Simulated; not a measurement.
# One crystal, many levels of theory: Ge3N4 (I-43d), part 2 of 2

What gap does each level of theory give for Ge3N4 (I-43d), and in what time?

Density functionals, hybrids and G0W0, plane waves, PAW. Known limits of the many-body steps: finite bands, screening cutoff and k mesh; no spin-orbit coupling in G0W0.

So far. Step 5 (HSE06 on the 4×4×4 mesh): Over mesh and listed points the gap is 3.104 eV, from k = (0.000, 0.333, 0.333) to k = Γ. The least direct gap found is 3.141 eV, at k = Γ. On the 4×4×4 mesh alone the same run gives 3.107 eV, so that mesh misses an edge of HSE06: 3.107 − 3.104 = +0.003 eV. HSE06 against PBEsol: 3.104 − 1.588 = +1.516 eV. The runs also differ in mesh (6×6×6 and 4×4×4), so how much of this comes from the functional alone is not known.

In doubt: masses and optical values from hybrid runs of this build are listed as unsure (step 8), which bears on the screening that GW takes from such a start.

### 7. G0W0@PBEsol, 4×4×4 mesh, 743 empty bands, screening to 160 eV

G0W0 replaces the xc potential by a self-energy built once from the orbitals of the start. Levels are corrected in the window of bands that the input names, at points of the mesh.

This step: G0W0 on PBEsol, plane waves, PAW.

input.yaml

```yaml
crystal:
  lattice:
    - [-3.4326, 3.4326, 3.4326]
    - [3.4326, -3.4326, 3.4326]
    - [3.4326, 3.4326, -3.4326]
  atoms:
    - { symbol: Ge, position: [0.25, 0.125, 0.875] }
    - { symbol: Ge, position: [0.875, 0.25, 0.125] }
    - { symbol: Ge, position: [0.75, 0.375, 0.625] }
    - { symbol: Ge, position: [0.625, 0.75, 0.375] }
    - { symbol: Ge, position: [0.125, 0.875, 0.25] }
    - { symbol: Ge, position: [0.375, 0.625, 0.75] }
    - { symbol: "N", position: [0.5552, 0.5552, 0.5552] }
    - { symbol: "N", position: [0.4448, 0.5, 0.0] }
    - { symbol: "N", position: [0.5, 0.0, 0.9448] }
    - { symbol: "N", position: [0.0, 0.4448, 0.5] }
    - { symbol: "N", position: [0.9448, 0.5, 0.0] }
    - { symbol: "N", position: [0.0552, 0.0552, 0.0552] }
    - { symbol: "N", position: [0.0, 0.9448, 0.5] }
    - { symbol: "N", position: [0.5, 0.0, 0.4448] }
kpoints:
  mp_grid: { grid: [4, 4, 4] }
hamiltonian:
  xc: pbesol
scf:
  occupations: { method: fixed }
gw:
  n_empty_bands: 743
  ecut_chi: 160.0
  qp_bands: [v4, c4]
  qp_kpoints: band_edges
  screening: { model: contour_deformation }
```

Launch:

```
dft run input.yaml --threads 3 --pin off --max-ram 92160MiB --backend cuda --events-out ev --progress --plain --runs-dir out --devices 1 --max-vram 13GiB
```

Numbers of over 12 decimals in the logs are rounded to 6 here.

Output:

```text
GPUs: using 1 of 1 available (devices: 1).
[...]
GPU FFT provider: cuFFT
GPU libraries: cuBLAS 13.8.2, cuFFT 12.4.0, cuSOLVER 12.3.4
Crystal: 14 atoms, lattice volume = 161.782 Å³
Basis set: ecut = 420 eV, 3103 PW (Γ)
Bands: 76, of which v1, the nominal top of the filled ones, is band 62 counted from 1 (61 counted from 0)
Symmetry: 24 space group operations
[...]
k-points: 8 of 64 (time reversal used)
[...]
0    66     12.8111   -11.0835    -4.2751   -16.0340  0.8055    13.4917    13.4866  root
[...]
6    63     14.0660   -10.4138    -4.6233   -15.7318  0.7993    14.7674    14.7607  root
     6    64     14.0660   -10.4138    -4.6233   -15.7318  0.7993    14.7674    14.7607  root
     6    65     14.5219    -9.9584    -4.6587   -15.3083  0.7989    15.2201    15.2131  root
     6    66     14.5219    -9.9584    -4.6587   -15.3083  0.7989    15.2201    15.2131  root
[key lines of the parts left out:]
SCF converged after 7 iterations
Free energy (F): -28550.205093 eV
Fermi energy:    9.875895 eV
```

It took 87 s on 1 × NVIDIA H100 80GB HBM3 (shared by 6 runs) with 3 threads of AMD EPYC 7R13 (Zen 3), shared host; peak memory 2.6 GiB.

Numbers from this step:

- bands summed: 805
- RPA ε∞ on this mesh (eigenvalues): 5.849, 5.849, 5.849
- plane waves in the screening matrix: 767
- G0W0 gap over the corrected points: 2.946 eV
- k of the valence top: 0, 0, -0.5
- k of the conduction bottom: 0, 0, 0
- starting gap on the mesh: 1.594 eV
- Z at the valence top: 0.7572
- Z at the conduction bottom: 0.7986
- least direct G0W0 gap over the corrected points: 2.996 eV

Over 7 of 8 irreducible mesh points the G0W0 gap is 2.946 eV, from k = (0.000, 0.000, -0.500) to k = Γ. The PBEsol gap of this run on the mesh is 1.594 eV. The two states that bound the G0W0 gap lie that far apart at the start, so the correction of the gap is 2.946 − 1.594 = +1.352 eV.

### 8. G0W0@HSE06, 4×4×4 mesh, 345 empty bands, screening to 96 eV

This step: G0W0 on HSE06, plane waves, PAW.

input.yaml: that of step 7 with these lines changed.

```diff
@@ -23,3 +23,3 @@
 hamiltonian:
-  xc: pbesol
+  xc: hse06
 scf:
@@ -27,4 +27,4 @@
 gw:
-  n_empty_bands: 743
-  ecut_chi: 160.0
+  n_empty_bands: 345
+  ecut_chi: 96
   qp_bands: [v4, c4]
```

Output:

```text
GPUs: using 1 of 1 available (devices: 1).
[...]
GPU FFT provider: cuFFT
GPU libraries: cuBLAS 13.8.2, cuFFT 12.4.0, cuSOLVER 12.3.4
Crystal: 14 atoms, lattice volume = 161.782 Å³
Basis set: ecut = 420 eV, 3103 PW (Γ)
Bands: 76, of which v1, the nominal top of the filled ones, is band 62 counted from 1 (61 counted from 0)
Symmetry: 24 space group operations
[...]
k-points: 8 of 64 (time reversal used)
[...]
0    65     13.5301   -10.4965    -3.8660   -14.9627  0.8372    14.1325    14.1304  root
     0    66     13.5301   -10.4965    -3.8660   -14.9627  0.8372    14.1325    14.1304  root
[...]
6    63     14.8505    -9.4573    -4.1180   -14.0977  0.8344    15.3748    15.3730  root
     6    64     14.8505    -9.4573    -4.1180   -14.0977  0.8344    15.3748    15.3730  root
     6    65     15.3267    -9.7308    -4.1642   -14.4665  0.8301    15.9005    15.8981  root
     6    66     15.3267    -9.7308    -4.1642   -14.4665  0.8301    15.9005    15.8981  root
[key lines of the parts left out:]
Free energy (F): -28846.164331 eV
Fermi energy:    9.044840 eV
```

It took 79 s on 1 × NVIDIA H100 80GB HBM3 (shared by 6 runs) with 3 threads; peak memory 2.4 GiB; 2 min of CPU time.

This step gave:

```
bands summed                                    : 407
RPA ε∞ on this mesh (eigenvalues)               : 4.451, 4.451, 4.451
plane waves in the screening matrix             : 369
G0W0 gap over the corrected points              : 3.631 eV
k of the valence top                            : 0, 0, -0.5
k of the conduction bottom                      : 0, 0, 0
starting gap on the mesh                        : 3.107 eV
Z at the valence top                            : 0.7956
Z at the conduction bottom                      : 0.8322
least direct G0W0 gap over the corrected points : 3.665 eV
```

Over 7 of 8 irreducible mesh points the G0W0 gap is 3.631 eV, from k = (0.000, 0.000, -0.500) to k = Γ. The HSE06 gap of this run on the mesh is 3.107 eV. The two states that bound the G0W0 gap lie that far apart at the start, so the correction of the gap is 3.631 − 3.107 = +0.524 eV. G0W0@HSE06 against G0W0@PBEsol with 407 bands (a further run, in the table below): 3.631 − 2.954 = +0.677 eV, with the same mesh, files and cutoffs, and both edges at the same k points.

### 9. G0W0@LDA, 4×4×4 mesh, 345 empty bands, screening to 96 eV

This step: G0W0 on LDA, plane waves, PAW.

input.yaml: that of step 8 with these lines changed.

```diff
@@ -23,3 +23,3 @@
 hamiltonian:
-  xc: hse06
+  xc: lda
 scf:
```

Output:

```text
GPUs: using 1 of 1 available (devices: 1).
[...]
GPU FFT provider: cuFFT
GPU libraries: cuBLAS 13.8.2, cuFFT 12.4.0, cuSOLVER 12.3.4
Crystal: 14 atoms, lattice volume = 161.782 Å³
Basis set: ecut = 420 eV, 3103 PW (Γ)
Bands: 76, of which v1, the nominal top of the filled ones, is band 62 counted from 1 (61 counted from 0)
Symmetry: 24 space group operations
[...]
k-points: 8 of 64 (time reversal used)
[...]
0    66     12.5676   -11.1783    -4.0808   -16.3745  0.8067    13.6998    13.6831  root
[...]
6    63     13.8202   -10.5028    -4.4468   -16.0837  0.8005    14.9755    14.9543  root
     6    64     13.8202   -10.5028    -4.4468   -16.0837  0.8005    14.9755    14.9543  root
     6    65     14.2678   -10.0680    -4.4987   -15.6939  0.7997    15.4167    15.3951  root
     6    66     14.2678   -10.0680    -4.4987   -15.6939  0.7997    15.4167    15.3951  root
[key lines of the parts left out:]
SCF converged after 7 iterations
Free energy (F): -28286.853558 eV
Fermi energy:    9.670628 eV
```

It took 30 s on 1 × NVIDIA H100 80GB HBM3 (shared by 6 runs) with 3 threads; peak memory 1.6 GiB; 37 s of CPU time.

This step gave:

```
bands summed                                    : 407
RPA ε∞ on this mesh (eigenvalues)               : 5.871, 5.871, 5.871
plane waves in the screening matrix             : 369
G0W0 gap over the corrected points              : 2.962 eV
k of the valence top                            : 0, 0, -0.5
k of the conduction bottom                      : 0, 0, 0
starting gap on the mesh                        : 1.616 eV
Z at the valence top                            : 0.7605
Z at the conduction bottom                      : 0.8012
least direct G0W0 gap over the corrected points : 3.013 eV
```

Over 7 of 8 irreducible mesh points the G0W0 gap is 2.962 eV, from k = (0.000, 0.000, -0.500) to k = Γ. The LDA gap of this run on the mesh is 1.616 eV. The two states that bound the G0W0 gap lie that far apart at the start, so the correction of the gap is 2.962 − 1.616 = +1.346 eV. G0W0@LDA against G0W0@HSE06 with 407 bands: 2.962 − 3.631 = −0.669 eV, with the same mesh, files and cutoffs, and both edges at the same k points.

### 10. All levels together

Each gap is the least one over the points named; times are wall times on shared hosts, not benchmarks. A G0W0 time includes the run's own self-consistent start. Runs with listed points see these and the mesh alone, so an edge that moves elsewhere is missed. Rows marked * are further runs, not shown as steps, whose inputs differ from the G0W0 step on the same start in the columns given; solver thresholds can differ too.

| level | mesh | files, cutoff | bands summed, screening | points | gap (eV) | valence top | conduction bottom | least direct gap (eV) | time |
| --- | --- | --- | --- | --- | --- | --- | --- | --- | --- |
| LDA | 6×6×6 | soft_2 PAW, 420 eV | - | mesh and listed points | 1.610 | (0.000, 0.333, 0.333) | Γ | 1.645 | 9.7 s |
| PBEsol | 6×6×6 | soft_2 PAW, 420 eV | - | mesh and path | 1.588 | (0.000, 0.333, 0.333) | Γ | 1.626 | 16 s |
| PBEsol+SOC | 6×6×6 | soft_2 PAW, 420 eV | - | mesh and listed points | 1.589 | (0.000, 0.333, 0.333) | Γ | 1.627 | 10 s |
| HSE06 | 4×4×4 | soft_2 PAW, 420 eV | - | mesh and listed points | 3.104 | (0.000, 0.333, 0.333) | Γ | 3.141 | 50 s |
| PBE0 | 4×4×4 | soft_2 PAW, 420 eV | - | mesh and listed points | 3.820 | (0.000, 0.333, 0.333) | Γ | 3.850 | 46 s |
| G0W0@PBEsol* | 4×4×4 | soft_2 PAW, 420 eV | 184, 48 eV | 7 of 8 irreducible mesh points | 2.777 | (0.000, 0.000, -0.500) | Γ | 2.823 | 23 s |
| G0W0@PBEsol* | 4×4×4 | soft_2 PAW, 420 eV | 407, 96 eV | 7 of 8 irreducible mesh points | 2.954 | (0.000, 0.000, -0.500) | Γ | 3.005 | 41 s |
| G0W0@PBEsol | 4×4×4 | soft_2 PAW, 420 eV | 805, 160 eV | 7 of 8 irreducible mesh points | 2.946 | (0.000, 0.000, -0.500) | Γ | 2.996 | 87 s |
| G0W0@PBEsol* | 2×2×2 | soft_2 PAW, 420 eV | 407, 96 eV | all 3 irreducible mesh points | 2.821 | (0.000, 0.000, -0.500) | Γ | 2.879 | 9.2 s |
| G0W0@HSE06 | 4×4×4 | soft_2 PAW, 420 eV | 407, 96 eV | 7 of 8 irreducible mesh points | 3.631 | (0.000, 0.000, -0.500) | Γ | 3.665 | 79 s |
| G0W0@LDA | 4×4×4 | soft_2 PAW, 420 eV | 407, 96 eV | 7 of 8 irreducible mesh points | 2.962 | (0.000, 0.000, -0.500) | Γ | 3.013 | 30 s |

### 11. Summary of results

```json
{
  "LDA, over mesh and listed points": "1.610 eV",
  "PBEsol, over mesh and path": "1.588 eV",
  "PBEsol+SOC, over mesh and listed points": "1.589 eV",
  "HSE06, over mesh and listed points": "3.104 eV",
  "PBE0, over mesh and listed points": "3.820 eV",
  "G0W0@PBEsol (805 bands, 4×4×4), over 7 of 8 irreducible mesh points": "2.946 eV",
  "G0W0@HSE06, over 7 of 8 irreducible mesh points": "3.631 eV",
  "G0W0@LDA, over 7 of 8 irreducible mesh points": "2.962 eV",
  "known limits": "finite bands, screening cutoff and k mesh; no spin-orbit coupling in G0W0"
}
```

What this shows: The rows run from 1.588 eV (PBEsol) to 3.820 eV (PBE0). They differ in mesh, bands and screening cutoff of G0W0 and the points over which the gap was sought as well as in level, so only pairs that share these are like for like. PBEsol against LDA: 1.588 − 1.610 = −0.022 eV, with the same mesh, files and cutoff, and both edges at the same k points. PBEsol+SOC against PBEsol: 1.589 − 1.588 = +0.001 eV, with the same mesh, set of files (read in its fully relativistic form for the spin-orbit run) and cutoff, and both edges at the same k points. The spin-orbit run sees mesh and listed points alone, so its gap is an upper bound: the coupling can move an edge off these points, the more so as this crystal has no centre of inversion, and the change over the zone, its sign included where it is small, is not known. PBE0 against HSE06: 3.820 − 3.104 = +0.716 eV, with the same mesh, files and cutoff, and both edges at the same k points. G0W0@HSE06 against G0W0@PBEsol with 407 bands: 3.631 − 2.954 = +0.677 eV, with the same mesh, files and cutoffs, and both edges at the same k points. G0W0@LDA against G0W0@HSE06 with 407 bands: 2.962 − 3.631 = −0.669 eV, with the same mesh, files and cutoffs, and both edges at the same k points. G0W0@PBEsol (805 bands, 4×4×4) moves the gap of its own start on the mesh by 2.946 − 1.594 = +1.352 eV, between the same two levels. Over mesh and path, PBEsol puts the valence top at k = (0.000, 0.333, 0.333), where no G0W0 correction was computed. The G0W0 gap over the whole zone is therefore not known from this run; at its settings it can only be equal to or under the 2.946 eV found, and no correction is carried over from another point. For the start itself the gap is 1.588 eV over mesh and path and 1.594 eV on the mesh of the G0W0 run, in runs that differ in mesh (6×6×6 and 4×4×4). G0W0@HSE06 moves the gap of its own start on the mesh by 3.631 − 3.107 = +0.524 eV, between the same two levels. Over mesh and listed points, HSE06 puts the valence top at k = (0.000, 0.333, 0.333), where no G0W0 correction was computed. The G0W0 gap over the whole zone is therefore not known from this run; at its settings it can only be equal to or under the 3.631 eV found, and no correction is carried over from another point. For the start itself the gap is 3.104 eV over mesh and listed points and 3.107 eV on the mesh of the G0W0 run. G0W0@LDA moves the gap of its own start on the mesh by 2.962 − 1.616 = +1.346 eV, between the same two levels. Over mesh and listed points, LDA puts the valence top at k = (0.000, 0.333, 0.333), where no G0W0 correction was computed. The G0W0 gap over the whole zone is therefore not known from this run; at its settings it can only be equal to or under the 2.962 eV found, and no correction is carried over from another point. For the start itself the gap is 1.610 eV over mesh and listed points and 1.616 eV on the mesh of the G0W0 run, in runs that differ in mesh (6×6×6 and 4×4×4). What spin-orbit coupling does to the G0W0 levels was not computed, so no sum with the G0W0 gap is formed. For G0W0@PBEsol: from 184 bands and 48 eV to 805 bands and 160 eV the gap moves by 2.946 − 2.777 = +0.169 eV (rung by rung 2.777, 2.954, 2.946 eV); bands and screening cutoff rise together, so their parts are not told apart. The gap turns back along the series (2.777, 2.954, 2.946 eV), so no line is drawn and the limit is not known. The other G0W0 rows are shown at one basis each (407 bands), so their distance from the limit is not known here. With the 2×2×2 mesh in place of the 4×4×4 mesh and all else as in the G0W0@PBEsol row with 407 bands, the gap differs by 2.821 − 2.954 = −0.133 eV, and that of the start by 1.589 − 1.594 = −0.005 eV. The G0W0 runs are scalar-relativistic. G0W0@PBEsol runs of this series with other atomic data on the same mesh, not shown as steps, give 2.976 eV (hard PAW, 870 eV, 407 bands, screening to 96 eV; the table's row with the same empty bands and screening cutoff has 2.954 eV); where bands and cutoffs differ too, the part of the files is not isolated.

[Paths, hosts, dates, memory and timing lines, banners, echoed tables and standing remarks are left out of the program output.]

[Logs are printed without paths, hosts, clocks, repeated set-up lines and the standing remarks that a program may print on its own settings, such as how far it seeks lower states.]

[Runs of the session that timed out or met a known fault of the program may be left out.]

[Cells called generated may have been cut or substituted from an entry of the Crystallography Open Database or the Materials Project.]

[Hosts, paths, dates, database ids (printed as entryN), source tags and the programs' standing remarks are cut or masked in the printed files.]

[Where an RPA ε∞ is given, it is that of the G0W0 mesh and is not shown converged in it. Names of k-points follow the symmetry that the program found, which can be lower than the space group named. Band edges on a path are those of the sampled points; other points can move an edge, and change direct to indirect where valleys lie close.]

[Hybrid gaps are those of their k-mesh and are not shown converged in it.]
